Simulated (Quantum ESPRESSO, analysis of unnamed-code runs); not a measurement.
Entries from a set of simulations; values are calculated unless marked as measured.

### MgB2C2 (Pnnm):V_C, the line between charges +1/0 (Quantum ESPRESSO)

The cell holds 79 atoms: 16 Mg, 32 B and 31 C. Cell: a = 8.420 Å, b = 8.420 Å, c = 10.986 Å, α = 90.0°, β = 90.0°, γ = 66.0°. It derives from MgB2C2. Nearest the centre at fractional (0.502, 0.719, 0.375): B28 at 1.43 Å, B29 at 1.66 Å, B48 at 1.66 Å, Mg22 at 2.24 Å, Mg43 at 2.33 Å, Mg24 at 2.33 Å, C38 at 2.64 Å, C58 at 2.64 Å.

* method: Quantum ESPRESSO plane-wave DFT, LDA, GBRV 1.5 LDA potentials; relaxation of all atoms of a defect supercell at fixed charge in a uniform background (and 2 further levels or steps)
* program: Quantum ESPRESSO 7.5 and analysis of the unnamed code runs 0.2.0
* settings of one run: cutoff 612.256 eV, 198 bands, valence C: 4.0, B: 3.0, Mg: 10.0 e, potential kinds C: us, B: us, Mg: us, LDA form PZ81
* cost: 10 runs, 43 min in all on 4 MPI ranks of Arm Neoverse V1, shared host (the runs of this entry)
* notes: These are differences at fixed charge from uncorrected cell energies; ions beyond the cell can’t answer, so in an ionic host they are too small. No level is placed here, since that needs the host’s edges and a correction. Limits: one start from small random displacements, which can miss a deeper distorted minimum; one cell of 79 atoms at the zone centre, images 8.4 Å apart; that one point can miss the host’s band edges, so a level near an edge may be bound by the sampling alone; LDA makes the gap too small and tends to spread out bound carriers.
* ΔQ: 0.93 amu½ Å
* relaxation energy of charge plus 1: 0.14 eV
* relaxation energy of charge 0: 0.12 eV
* Huang–Rhys factor of charge 0: 3.5

The change of charge moves the atoms by ΔQ = 0.93 amu½ Å, and the cell's lattice takes up 0.14 eV (charge +1) and 0.12 eV (charge 0). From the minimum of charge 0 to that of charge +1 the largest moves are about 0.13 Å, by B28, 1.4 Å from the defect's centre.

[Hosts, paths, dates, database ids (printed as entryN), source tags and the programs' standing remarks are cut or masked in the printed files.]
